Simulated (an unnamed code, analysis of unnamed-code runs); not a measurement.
# Charge state 0 of Ni_Mg in MgH2 (P4_2/mnm)

Wanted: the geometry of Ni_Mg at charge 0 in MgH2 (P4_2/mnm), and the states that it brings. We take a cell of 72 host atoms with 1 Mg taken out and 1 Ni put in.

Calculated with the unnamed code; plane-wave PAW DFT, PBEsol+U (4 eV); relaxation and single points of a defect supercell.

### Step 1. The starting structure

The cell holds 72 atoms: 23 Mg, 48 H and 1 Ni. Its edges and angles: a = 8.954 Å, b = 8.954 Å, c = 9.023 Å, α = 90.0°, β = 90.0°, γ = 90.0°. It derives from MgH2 (space group P4_2/mnm). Nearest the centre at fractional (0.500, 0.500, 0.667): Ni68 at 0.00 Å, H71 at 1.93 Å, H15 at 1.93 Å, H28 at 1.95 Å, H48 at 1.95 Å, H34 at 1.95 Å, H54 at 1.95 Å, Mg62 at 3.01 Å.

Screening for the image-charge correction: ε∞ = (4.16, 4.16, 4.21), ε0 = (11.89, 11.89, 8.50), computed on the host (DFPT, PBEsol).

The cell's shortest repeat is 9.0 Å.

The total moment is held at 2 μB.

### Step 2. Geometry, PBEsol+U (4 eV)

Random displacements of about 0.05 Å break the site symmetry at the start, so that the relaxation can reach a distorted minimum if there is one. Forces are taken at the zone centre alone. The moment is locked at 2 μB to get this spin state; other moments, where tried, are runs of their own.

Input file q0_M2.relax_smeared/input.yaml:

```yaml
crystal:
  lattice:
    - [8.95437022, 0.0, 0.0]
    - [0.0, 8.95437022, 0.0]
    - [0.0, 0.0, 9.02322211]
  atoms:
    - { symbol: Mg, position: [0.25, 0.25, 0.16666667] }
    - { symbol: Mg, position: [0.0, 0.0, 0.0] }
    - { symbol: H, position: [0.34777188, 0.34777188, 0.0] }
    - { symbol: H, position: [0.40222812, 0.09777188, 0.16666667] }
    - { symbol: H, position: [0.15222812, 0.15222812, 0.0] }
    - { symbol: H, position: [0.09777188, 0.40222812, 0.16666667] }
    - { symbol: Mg, position: [0.25, 0.25, 0.5] }
    - { symbol: Mg, position: [0.0, 0.0, 0.33333333] }
    - { symbol: H, position: [0.34777188, 0.34777188, 0.33333333] }
    - { symbol: H, position: [0.40222812, 0.09777188, 0.5] }
    - { symbol: H, position: [0.15222812, 0.15222812, 0.33333333] }
    - { symbol: H, position: [0.09777188, 0.40222812, 0.5] }
    - { symbol: Mg, position: [0.25, 0.25, 0.83333333] }
    - { symbol: Mg, position: [0.0, 0.0, 0.66666667] }
    - { symbol: H, position: [0.34777188, 0.34777188, 0.66666667] }
    - { symbol: H, position: [0.40222812, 0.09777188, 0.83333333] }
    - { symbol: H, position: [0.15222812, 0.15222812, 0.66666667] }
    - { symbol: H, position: [0.09777188, 0.40222812, 0.83333333] }
    - { symbol: Mg, position: [0.25, 0.75, 0.16666667] }
    - { symbol: Mg, position: [0.0, 0.5, 0.0] }
    - { symbol: H, position: [0.34777188, 0.84777188, 0.0] }
    - { symbol: H, position: [0.40222812, 0.59777188, 0.16666667] }
    - { symbol: H, position: [0.15222812, 0.65222812, 0.0] }
    - { symbol: H, position: [0.09777188, 0.90222812, 0.16666667] }
    - { symbol: Mg, position: [0.25, 0.75, 0.5] }
    - { symbol: Mg, position: [0.0, 0.5, 0.33333333] }
    - { symbol: H, position: [0.34777188, 0.84777188, 0.33333333] }
    - { symbol: H, position: [0.40222812, 0.59777188, 0.5] }
    - { symbol: H, position: [0.15222812, 0.65222812, 0.33333333] }
    - { symbol: H, position: [0.09777188, 0.90222812, 0.5] }
    - { symbol: Mg, position: [0.25, 0.75, 0.83333333] }
    - { symbol: Mg, position: [0.0, 0.5, 0.66666667] }
    - { symbol: H, position: [0.34777188, 0.84777188, 0.66666667] }
    - { symbol: H, position: [0.40222812, 0.59777188, 0.83333333] }
    - { symbol: H, position: [0.15222812, 0.65222812, 0.66666667] }
    - { symbol: H, position: [0.09777188, 0.90222812, 0.83333333] }
    - { symbol: Mg, position: [0.75, 0.25, 0.16666667] }
    - { symbol: Mg, position: [0.5, 0.0, 0.0] }
    - { symbol: H, position: [0.84777188, 0.34777188, 0.0] }
    - { symbol: H, position: [0.90222812, 0.09777188, 0.16666667] }
    - { symbol: H, position: [0.65222812, 0.15222812, 0.0] }
    - { symbol: H, position: [0.59777188, 0.40222812, 0.16666667] }
    - { symbol: Mg, position: [0.75, 0.25, 0.5] }
    - { symbol: Mg, position: [0.5, 0.0, 0.33333333] }
    - { symbol: H, position: [0.84777188, 0.34777188, 0.33333333] }
    - { symbol: H, position: [0.90222812, 0.09777188, 0.5] }
    - { symbol: H, position: [0.65222812, 0.15222812, 0.33333333] }
    - { symbol: H, position: [0.59777188, 0.40222812, 0.5] }
    - { symbol: Mg, position: [0.75, 0.25, 0.83333333] }
    - { symbol: Mg, position: [0.5, 0.0, 0.66666667] }
    - { symbol: H, position: [0.84777188, 0.34777188, 0.66666667] }
    - { symbol: H, position: [0.90222812, 0.09777188, 0.83333333] }
    - { symbol: H, position: [0.65222812, 0.15222812, 0.66666667] }
    - { symbol: H, position: [0.59777188, 0.40222812, 0.83333333] }
    - { symbol: Mg, position: [0.75, 0.75, 0.16666667] }
    - { symbol: Mg, position: [0.5, 0.5, 0.0] }
    - { symbol: H, position: [0.84777188, 0.84777188, 0.0] }
    - { symbol: H, position: [0.90222812, 0.59777188, 0.16666667] }
    - { symbol: H, position: [0.65222812, 0.65222812, 0.0] }
    - { symbol: H, position: [0.59777188, 0.90222812, 0.16666667] }
    - { symbol: Mg, position: [0.75, 0.75, 0.5] }
    - { symbol: Mg, position: [0.5, 0.5, 0.33333333] }
    - { symbol: H, position: [0.84777188, 0.84777188, 0.33333333] }
    - { symbol: H, position: [0.90222812, 0.59777188, 0.5] }
    - { symbol: H, position: [0.65222812, 0.65222812, 0.33333333] }
    - { symbol: H, position: [0.59777188, 0.90222812, 0.5] }
    - { symbol: Mg, position: [0.75, 0.75, 0.83333333] }
    - { symbol: Ni, position: [0.5, 0.5, 0.66666667], spin: 2.0 }
    - { symbol: H, position: [0.84777188, 0.84777188, 0.66666667] }
    - { symbol: H, position: [0.90222812, 0.59777188, 0.83333333] }
    - { symbol: H, position: [0.65222812, 0.65222812, 0.66666667] }
    - { symbol: H, position: [0.59777188, 0.90222812, 0.83333333] }
  host:
    repeats: [2, 2, 3]
    atoms:
      - { symbol: Mg, position: [0.5, 0.5, 0.5] }
      - { symbol: Mg, position: [0.0, 0.0, 0.0] }
      - { symbol: H, position: [0.69554375, 0.69554375, 0.0] }
      - { symbol: H, position: [0.80445625, 0.19554375, 0.5] }
      - { symbol: H, position: [0.30445625, 0.30445625, 0.0] }
      - { symbol: H, position: [0.19554375, 0.80445625, 0.5] }
basis:
  ecutwfc: 420
  xc_grid: 2
hamiltonian:
  xc: pbesol
  hubbard: { sites: [{ species: Ni, l: d, u_eff: 4.0 }] }
kpoints:
  mp_grid: { grid: [1, 1, 1] }
magnetization:
  spin_polarized: true
  initial_magnetization: 2
  spin_locking: { lock_magnetization: hard }
scf:
  occupations: { method: fermi_dirac, width: 0.01 }
  max_iter: 80
output:
  forces: true
  charged_corrections:
    epsilon: [4.16, 4.16, 4.21]
    static_epsilon: [11.89, 11.89, 8.5]
    defect_position: [0.5, 0.5, 0.666667]
relax:
  f_tol: 0.01
  max_steps: 80
  random_displacement: { amplitude: 0.05, seed: 9595 }
checkpoint:
  write: "../q0_M2.relax_smeared.run"
  compress: false
  write_wavefunctions: true
  write_every: 100000
```

Command:

```bash
$ dft run input.yaml --threads 4 --pin off --max-ram 7536MiB --backend cpu --events-out ev --progress --plain --runs-dir out
```

Numbers of over 12 decimals in the logs are rounded to 6 here.

What it wrote:

```text
[... repeated set-up lines and file paths are left out, and long positions are rounded to six places ...]
Mg: projections on atomic orbitals take those of the free atom [He] 2s2 2p6 3s2, of charge +0.00 (hamiltonian.pseudopotentials.projection_atoms); the dataset's partial waves leave at most 2.0e-8 of an orbital's norm unspanned inside its sphere
H: projections on atomic orbitals take those of the free atom 1s1, of charge +0.00 (hamiltonian.pseudopotentials.projection_atoms); the dataset's partial waves leave at most 1.2e-11 of an orbital's norm unspanned inside its sphere
Ni: projections on atomic orbitals take those of the free atom [Ne] 3s2 3p6 3d8 4s2, of charge +0.00 (hamiltonian.pseudopotentials.projection_atoms); the dataset's partial waves leave at most 1.6e-6 of an orbital's norm unspanned inside its sphere
Engine: dft, aarch64-unknown-linux-gnu
Pseudopotentials: kind: paw
Pseudopotential: Mg, paw, valence charge 10, recommended cutoff 420 eV (normal), Mg.paw
Pseudopotential: H, paw, valence charge 1, recommended cutoff 420 eV (normal), H.paw
Pseudopotential: Ni, paw, valence charge 18, recommended cutoff 420 eV (normal), Ni.paw
Functional definition: PBEsol
  exchange = pbesol_x
  correlation = pbesol_c
Crystal: 72 atoms, lattice volume = 723.489 Å³
Basis set: ecut = 420 eV, 14111 PW (Γ), exchange–correlation on 120×120×128 points (8 copies of the dense FFT grid, shifted against one another)
Bands: 221, of which v1, the nominal top of the filled ones, is band 148 counted from 1 (147 counted from 0)
Symmetry: 1 space group operations
k-points: 1
Non-local potential: Mg, projectors of the file, l = 0: 3, l = 1: 2, l = 2: 1
Non-local potential: H, projectors of the file, l = 0: 2, l = 1: 1
Non-local potential: Ni, projectors of the file, l = 0: 3, l = 1: 2, l = 2: 3, l = 3: 1
PAW form: soft (Blöchl's): semilocal exchange-correlation on the pseudo side does not see the compensation charge
PAW frozen core: Mg, regenerated for the run's functional, and the local potential with it (the file was generated under x = pbe(κ = 0.804, μ = 0.219515), c = pbe(β = 0.066725))
PAW frozen core: Ni, regenerated for the run's functional, and the local potential with it (the file was generated under x = pbe(κ = 0.804, μ = 0.219515), c = pbe(β = 0.066725))
PAW one-centre angular grid: Mg, 110 points (default); XC on 64 Gauss nodes
PAW one-centre angular grid: H, 110 points (default); XC on 64 Gauss nodes
PAW one-centre angular grid: Ni, 590 points (default); XC on 64 Gauss nodes
Initial density: superposition of atomic densities (chi_scale 0.1, normalization cell, long waves kept (reshape's long-wave potential 0.39 eV rms))
Starting moments: Σ|m| = 2 μB on 1 of 72 sites
Initial wavefunctions: pseudopotential atomic-orbital guess
Functional: x = pbesol(κ = 0.804, μ = 0.123457), c = pbesol(β = 0.046)
SCF iter   1: F=—  HF=-50561.249908 eV  |F-HF|=—  |Δ(HF+E_count)|=         —  Δρ=9.81e-2 (↑5.65e-2 ↓9.81e-2)  dr2=1.77e2  dr2_m=4.08e0  M=2.000 μB ∫|m|=5.117 μB  β_m=0.30  ethr=3.10e-3  ⟨swp⟩=6.0  Hψ=1762  notcnv=0  defer=33
preconditioner: auto → Kerker (q_TF=auto, 2.351 Å⁻¹)  [metal: Δε(μ)=0.008 eV  Ē_g=10.152 eV  σ=0.010 eV  W_gap=0.20  n_scr=170 (ndim 8)  ℏωp=14.1 eV  f_vac=0.000  D(μ)=48.49/eV (n_scr^D=486)]
spin=Collinear: Kerker preconditioning applied to the charge; magnetization (m = ρ↑ − ρ↓) channel mixes plain (no charge-response kernel on spin).
SCF iter   2: F=—  HF=-50552.331554 eV  |F-HF|=—  |Δ(HF+E_count)|=    8.92e0  Δρ=8.26e-2 (↑3.38e-2 ↓8.26e-2)  dr2=5.93e1  dr2_m=6.93e0  M=2.000 μB ∫|m|=2.036 μB  β_m=0.26  ethr=3.10e-3  ⟨swp⟩=4.0  Hψ=1165  notcnv=0  defer=117
SCF iter   3: F=—  HF=-50544.747002 eV  |F-HF|=—  |Δ(HF+E_count)|=    7.58e0  Δρ=2.83e-2 (↑2.40e-2 ↓2.83e-2)  dr2=1.58e1  dr2_m=5.68e-1  M=2.000 μB ∫|m|=2.146 μB  β_m=0.17  ethr=3.10e-3  ⟨swp⟩=3.5  Hψ=854  notcnv=0  defer=137
SCF iter   4: F=—  HF=-50543.239767 eV  |F-HF|=—  |Δ(HF+E_count)|=    1.51e0  Δρ=1.89e-2 (↑1.77e-2 ↓1.89e-2)  dr2=8.98e0  dr2_m=1.86e-1  M=2.000 μB ∫|m|=2.148 μB  β_m=0.34  ethr=3.10e-3  ⟨swp⟩=2.0  Hψ=518  notcnv=0  defer=137
SCF iter   5: F=—  HF=-50541.176446 eV  |F-HF|=—  |Δ(HF+E_count)|=    2.06e0  Δρ=5.55e-3 (↑5.12e-3 ↓5.55e-3)  dr2=1.39e0  dr2_m=2.73e-3  M=2.000 μB ∫|m|=2.152 μB  β_m=0.57  ethr=3.03e-3  ⟨swp⟩=2.5  Hψ=498  notcnv=0  defer=136
SCF iter   6: F=—  HF=-50540.903550 eV  |F-HF|=—  |Δ(HF+E_count)|=   2.73e-1  Δρ=2.76e-3 (↑1.56e-3 ↓2.76e-3)  dr2=1.45e-1  dr2_m=7.39e-3  M=2.000 μB ∫|m|=2.144 μB  β_m=0.78  ethr=4.70e-4  ⟨swp⟩=2.0  Hψ=580  notcnv=0  defer=138
SCF iter   7: F=—  HF=-50540.966675 eV  |F-HF|=—  |Δ(HF+E_count)|=   6.31e-2  Δρ=3.62e-3 (↑3.50e-4 ↓3.62e-3)  dr2=8.42e-2  dr2_m=1.92e-2  M=2.000 μB ∫|m|=2.139 μB  β_m=0.89  ethr=4.90e-5  ⟨swp⟩=5.0  Hψ=514  notcnv=0  defer=138
SCF iter   8: F=—  HF=-50540.973736 eV  |F-HF|=—  |Δ(HF+E_count)|=   7.06e-3  Δρ=2.61e-3 (↑6.72e-4 ↓2.61e-3)  dr2=5.95e-2  dr2_m=6.51e-3  M=2.000 μB ∫|m|=2.149 μB  β_m=0.87  ethr=2.84e-5  ⟨swp⟩=2.0  Hψ=492  notcnv=0  defer=138
Mixer restart at iter 8: flushing history
SCF iter   9: F=—  HF=-50539.796788 eV  |F-HF|=—  |Δ(HF+E_count)|=         —  Δρ=3.53e-4 (↑2.77e-5 ↓3.53e-4)  dr2=4.70e-4  dr2_m=2.09e-4  M=2.000 μB ∫|m|=2.143 μB  β_m=1.00  ethr=2.01e-5  ⟨swp⟩=3.0  Hψ=838  notcnv=0  defer=138
Mixer restart at iter 9: flushing history
SCF iter  10: F=—  HF=-50540.964435 eV  |F-HF|=—  |Δ(HF+E_count)|=    1.17e0  Δρ=2.04e-4 (↑2.04e-4 ↓1.62e-4)  dr2=3.50e-4  dr2_m=7.23e-5  M=2.000 μB ∫|m|=2.149 μB  β_m=0.87  ethr=1.69e-5  ⟨swp⟩=2.5  Hψ=549  notcnv=0  defer=138
SCF iter  11: F=—  HF=-50540.965296 eV  |F-HF|=—  |Δ(HF+E_count)|=   8.60e-4  Δρ=7.32e-4 (↑2.09e-4 ↓7.32e-4)  dr2=5.00e-3  dr2_m=4.84e-4  M=2.000 μB ∫|m|=2.149 μB  β_m=0.87  ethr=1.18e-7  ⟨swp⟩=3.0  Hψ=637  notcnv=0  defer=138
SCF iter  12: F=—  HF=-50540.964903 eV  |F-HF|=—  |Δ(HF+E_count)|=   3.92e-4  Δρ=3.48e-4 (↑2.12e-4 ↓3.48e-4)  dr2=1.60e-3  dr2_m=3.64e-5  M=2.000 μB ∫|m|=2.151 μB  β_m=0.67  ethr=1.18e-7  ⟨swp⟩=3.0  Hψ=688  notcnv=0  defer=138
SCF iter  13: F=—  HF=-50540.964707 eV  |F-HF|=—  |Δ(HF+E_count)|=   1.97e-4  Δρ=1.57e-4 (↑9.52e-5 ↓1.57e-4)  dr2=3.11e-4  dr2_m=7.45e-6  M=2.000 μB ∫|m|=2.151 μB  β_m=0.75  ethr=1.18e-7  ⟨swp⟩=2.0  Hψ=602  notcnv=0  defer=138
SCF iter  14: F=—  HF=-50540.964664 eV  |F-HF|=—  |Δ(HF+E_count)|=   4.32e-5  Δρ=4.54e-5 (↑2.46e-5 ↓4.54e-5)  dr2=2.45e-5  dr2_m=8.66e-7  M=2.000 μB ∫|m|=2.151 μB  β_m=0.87  ethr=1.05e-7  ⟨swp⟩=2.0  Hψ=554  notcnv=0  defer=138
SCF iter  15: F=—  HF=-50540.964662 eV  |F-HF|=—  |Δ(HF+E_count)|=         —  Δρ=1.39e-5 (↑2.80e-6 ↓1.39e-5)  dr2=3.02e-7  dr2_m=3.11e-7  M=2.000 μB ∫|m|=2.151 μB  β_m=1.00  ethr=8.28e-9  ⟨swp⟩=2.0  Hψ=585  notcnv=0  defer=138
Mixer restart at iter 15: flushing history
SCF iter  16: F=—  HF=-50540.173571 eV  |F-HF|=—  |Δ(HF+E_count)|=         —  Δρ=1.66e-2 (↑6.62e-6 ↓1.66e-2)  dr2=2.02e0  dr2_m=4.57e-1  M=2.000 μB ∫|m|=2.150 μB  ethr=1.69e-5  ⟨swp⟩=2.0  Hψ=488  notcnv=0  defer=138
Mixer restart at iter 16: flushing history
SCF iter  17: F=—  HF=-50540.964660 eV  |F-HF|=—  |Δ(HF+E_count)|=         —  Δρ=5.68e-6 (↑3.04e-6 ↓5.68e-6)  dr2=2.88e-7  dr2_m=2.27e-8  M=2.000 μB ∫|m|=2.151 μB  β_m=0.87  ethr=1.02e-10  ⟨swp⟩=5.0  Hψ=1523  notcnv=0  defer=138
SCF iter  18: F=—  HF=-50540.964661 eV  |F-HF|=—  |Δ(HF+E_count)|=   5.57e-7  Δρ=1.87e-5 (↑7.46e-6 ↓1.87e-5)  dr2=3.67e-6  dr2_m=2.33e-7  M=2.000 μB ∫|m|=2.151 μB  β_m=0.56  ethr=9.74e-11  ⟨swp⟩=2.0  Hψ=806  notcnv=0  defer=138  recentre
SCF iter  19: F=-50540.964660 eV  HF=-50540.964660 eV  |F-HF|=1.10e-8  |Δ(HF+E_count)|=   5.46e-7  Δρ=2.55e-6 (↑9.28e-7 ↓2.55e-6)  dr2=2.16e-8  dr2_m=9.58e-9  M=2.000 μB ∫|m|=2.151 μB  ethr=9.74e-11  ⟨swp⟩=1.0  Hψ=1053  notcnv=0
SCF 1 converged in 19 iterations: F = -50540.964660 eV  dr2 = 2.16e-8
  greatest PAW one-centre occupation: 1.002 electrons in one spin orbital (limit 2), on the Ni atom at site 67 (counted from 0), in its partial waves of l = 1
relax step   1: F+E_penalty+E_count = -50540.96466044 eV  Δ(F+E_penalty+E_count) = +0.000e0 eV  max|allowed force component| = 8.772e-1 eV/Å  Δτ_max = 0.0000 Å  (19 SCF iters, dr2 threshold 2.50e-6 eV, accepted)
[... the SCF cycles and remarks between the steps are left out from here to the last step ...]
relax step   2: F+E_penalty+E_count = -50542.01374500 eV  Δ(F+E_penalty+E_count) = -1.049e0 eV  max|allowed force component| = 3.799e-1 eV/Å  Δτ_max = 0.1996 Å  (7 SCF iters, dr2 threshold 4.81e-5 eV, accepted)
relax step   3: F+E_penalty+E_count = -50542.12140407 eV  Δ(F+E_penalty+E_count) = -1.077e-1 eV  max|allowed force component| = 9.512e-2 eV/Å  Δτ_max = 0.0894 Å  (7 SCF iters, dr2 threshold 9.02e-6 eV, accepted)
relax step   4: F+E_penalty+E_count = -50542.13255809 eV  Δ(F+E_penalty+E_count) = -1.115e-2 eV  max|allowed force component| = 2.559e-3 eV/Å  Δτ_max = 0.0282 Å  (7 SCF iters, dr2 threshold 5.67e-7 eV, accepted)
iter 1 solved again at ethr=1.03e-10 eV; its pass at ethr=3.10e-3 eV (dr2=3.05e-7 eV) is discarded
SCF iter   1: F=—  HF=-50542.132558 eV  |F-HF|=—  |Δ(HF+E_count)|=         —  Δρ=6.13e-6 (↑2.46e-6 ↓6.13e-6)  dr2=3.05e-7  dr2_m=3.18e-8  M=2.000 μB ∫|m|=2.195 μB  β_m=0.30  ethr=1.03e-10  ⟨swp⟩=1.0  Hψ=1234  notcnv=0  defer=132
SCF iter   2: F=—  HF=-50542.132558 eV  |F-HF|=—  |Δ(HF+E_count)|=   2.08e-8  Δρ=3.58e-6 (↑1.40e-6 ↓3.58e-6)  dr2=7.77e-8  dr2_m=1.52e-8  M=2.000 μB ∫|m|=2.195 μB  β_m=0.30  ethr=3.38e-11  ⟨swp⟩=2.0  Hψ=1125  notcnv=0
SCF iter   3: F=-50542.132558 eV  HF=-50542.132558 eV  |F-HF|=5.37e-8  |Δ(HF+E_count)|=   2.37e-8  Δρ=2.75e-6 (↑4.95e-7 ↓2.75e-6)  dr2=1.50e-8  dr2_m=1.20e-8  M=2.000 μB ∫|m|=2.195 μB  ethr=2.62e-11  ⟨swp⟩=3.0  Hψ=1035  notcnv=0
SCF 5 converged in 3 iterations: F = -50542.132558 eV  dr2 = 1.50e-8
relax step   5: F+E_penalty+E_count = -50542.13255838 eV  Δ(F+E_penalty+E_count) = -2.859e-7 eV  max|allowed force component| = 2.562e-3 eV/Å  Δτ_max = 0.0000 Å  (3 SCF iters, accepted)
NSCF: frozen V_eff on 1 k-points
the band table was solved once a step of the walk had ended and its energy, with any forces and stress, was formed, with the checks that follow a solve (1581 applications of the Hamiltonian). They found nothing against the state; [...]
SCF converged after 3 iterations
Magnetization: 2.0000 μB (149.0000 up, 147.0000 down)
Absolute magnetization: 2.1948 μB (∫|ρ↑−ρ↓|, with the PAW one-centre terms)
Spin contamination: 0.0103 ħ² per cell (⟨S²⟩ above its minimum at these occupations)
Per-site moments (μB) at R_I (Å): [(-3.033310611986956e-5, 0.795917), (0.000159092, 0.802164), (-0.000630334, 0.787230), [... 69 left out ...]
Free energy (F): -50542.132558 eV
Harris-Foulkes:  -50542.132558 eV  (|F-HF|=5.37e-8)
Internal energy: -50542.132558 eV  (E = F + TS)
E sigma→0 (E₀):  -50542.132558 eV
Fermi energy:    3.970135 (↑ 4.824439, ↓ 3.297276) eV
--- Per-component energies (eV) ---
  E_band       = -9127.322233
  E_kinetic    = 2684.961147
  E_local      = -45173.410229  (includes V_loc(G=0)·N_el)
  E_nonlocal   = 2907.193368
  E_hartree    = 16576.812657
  E_xc         = -1173.993376
  E_vxc        = -1525.333672  (∫ρ·V_xc dr)
  E_hubbard    = 1.186849  (on-site DFT+U / exact-exchange correction)
  E_vhub       = -14.914331  (the Hubbard potential's part of the band-sum identity)
  E_paw        = -8081.592969  (= ΣΔE_a)
  E_vpaw       = -1159.377306  (= ΣTr[D̂ρ^β])
  E_aug_tail   = -0.059750  (compensation charges beyond the density's cutoff)
  E_ewald      = -18284.781375
  E_core_change = 1.551121  (= ΣΔE_core)
  E_smearing   = -0.000000  (= −TS)
  E_closure    = 0.000000  (closes the sum)
  Σ components = -50542.132558   (vs F -50542.132558, Δ=0.00e0)
--- Forces (eV/Å), atoms counted from 1 ---
  atom   1  Mg     0.00237891     0.00077678    -0.00041611
  atom   2  Mg     0.00007078     0.00136308    -0.00124739
  [... 12 atoms left out ...]
  atom  15  H      0.00115587     0.00186991    -0.00009111
  [... 12 atoms left out ...]
  atom  28  H      0.00243736    -0.00093237    -0.00114664
  [... 5 atoms left out ...]
  atom  34  H      0.00203701    -0.00183906     0.00048837
  [... 13 atoms left out ...]
  atom  48  H     -0.00159915     0.00148528    -0.00052438
  [... 2 atoms left out ...]
  atom  51  H      0.00041590     0.00091655     0.00004020
  [... 2 atoms left out ...]
  atom  54  H     -0.00245262     0.00123316     0.00018049
  [... 1 atom left out ...]
  atom  56  Mg     0.00069116     0.00132138     0.00120365
  [... 5 atoms left out ...]
  atom  62  Mg    -0.00044257    -0.00044920    -0.00035881
  [... 5 atoms left out ...]
  atom  68  Ni    -0.00032492    -0.00058426     0.00050828
  [... 2 atoms left out ...]
  atom  71  H     -0.00082185    -0.00249551     0.00037484
  [... 1 atom left out ...]
  max |Σ_I F_I| component: 1.57e-5 eV/Å
--- Band table (eV) ---
  k-point 0 ↑: bands = ["-100.1355", "-71.3690", "-71.3683", "-71.2712", [... 213 left out ...] "13.7611", "13.8287", "13.8961", "13.9093"]
  k-point 0 ↓: bands = ["-98.5379", "-71.3626", "-71.3620", "-71.2696", [... 213 left out ...] "13.7995", "13.8556", "13.9247", "13.9857"]
Occupation matrices written to <dir>
--- The result so far, ahead of a search for a lower minimum behind the relaxation; the run's own can be another ---
--- Relaxed structure (5 steps of the walk, 5 accepted, 0 SCFs on fresh bases) ---
  F+E_penalty+E_count = -50542.13255838 eV   max|allowed force component| = 2.562e-3 eV/Å
  atoms:
    - { symbol: Mg, position: [0.249971, 0.250006, 0.166720] }
    - { symbol: Mg, position: [0.000394, 0.000239, -0.000756] }
    [... 12 atoms left out ...]
    - { symbol: H, position: [0.364275, 0.363970, 0.666782] }
    [... 12 atoms left out ...]
    - { symbol: H, position: [0.408962, 0.591372, 0.525236] }
    [... 5 atoms left out ...]
    - { symbol: H, position: [0.409080, 0.591442, 0.808189] }
    [... 13 atoms left out ...]
    - { symbol: H, position: [0.591604, 0.409244, 0.525204] }
    [... 2 atoms left out ...]
    - { symbol: H, position: [0.855148, 0.342555, 0.666677] }
    [... 2 atoms left out ...]
    - { symbol: H, position: [0.591742, 0.409297, 0.808153] }
    [... 1 atom left out ...]
    - { symbol: Mg, position: [0.500301, 0.500212, -0.008186] }
    [... 5 atoms left out ...]
    - { symbol: Mg, position: [0.500348, 0.500365, 0.341553] }
    [... 5 atoms left out ...]
    - { symbol: Ni, position: [0.500349, 0.500351, 0.666689] }
    [... 2 atoms left out ...]
    - { symbol: H, position: [0.636376, 0.636761, 0.666605] }
    [... 73 atoms left out ...]
```

Wall time 48 s (4 threads of Arm Neoverse V2, shared host); peak memory 1.2 GiB.

(Continued in part 2 of 2.)

[Logs are printed without paths, hosts, clocks, repeated set-up lines and the standing remarks that a program may print on its own settings, such as how far it seeks lower states.]

[Hosts, paths, dates, database ids (printed as entryN), source tags and the programs' standing remarks are cut or masked in the printed files.]

[A defect's name tells the site on which it was built; relaxed atoms can leave that site.]

[For some hosts the program warned that the k-mesh of the response run may be too coarse for force constants and the static dielectric constant; such warnings are not shown here.]
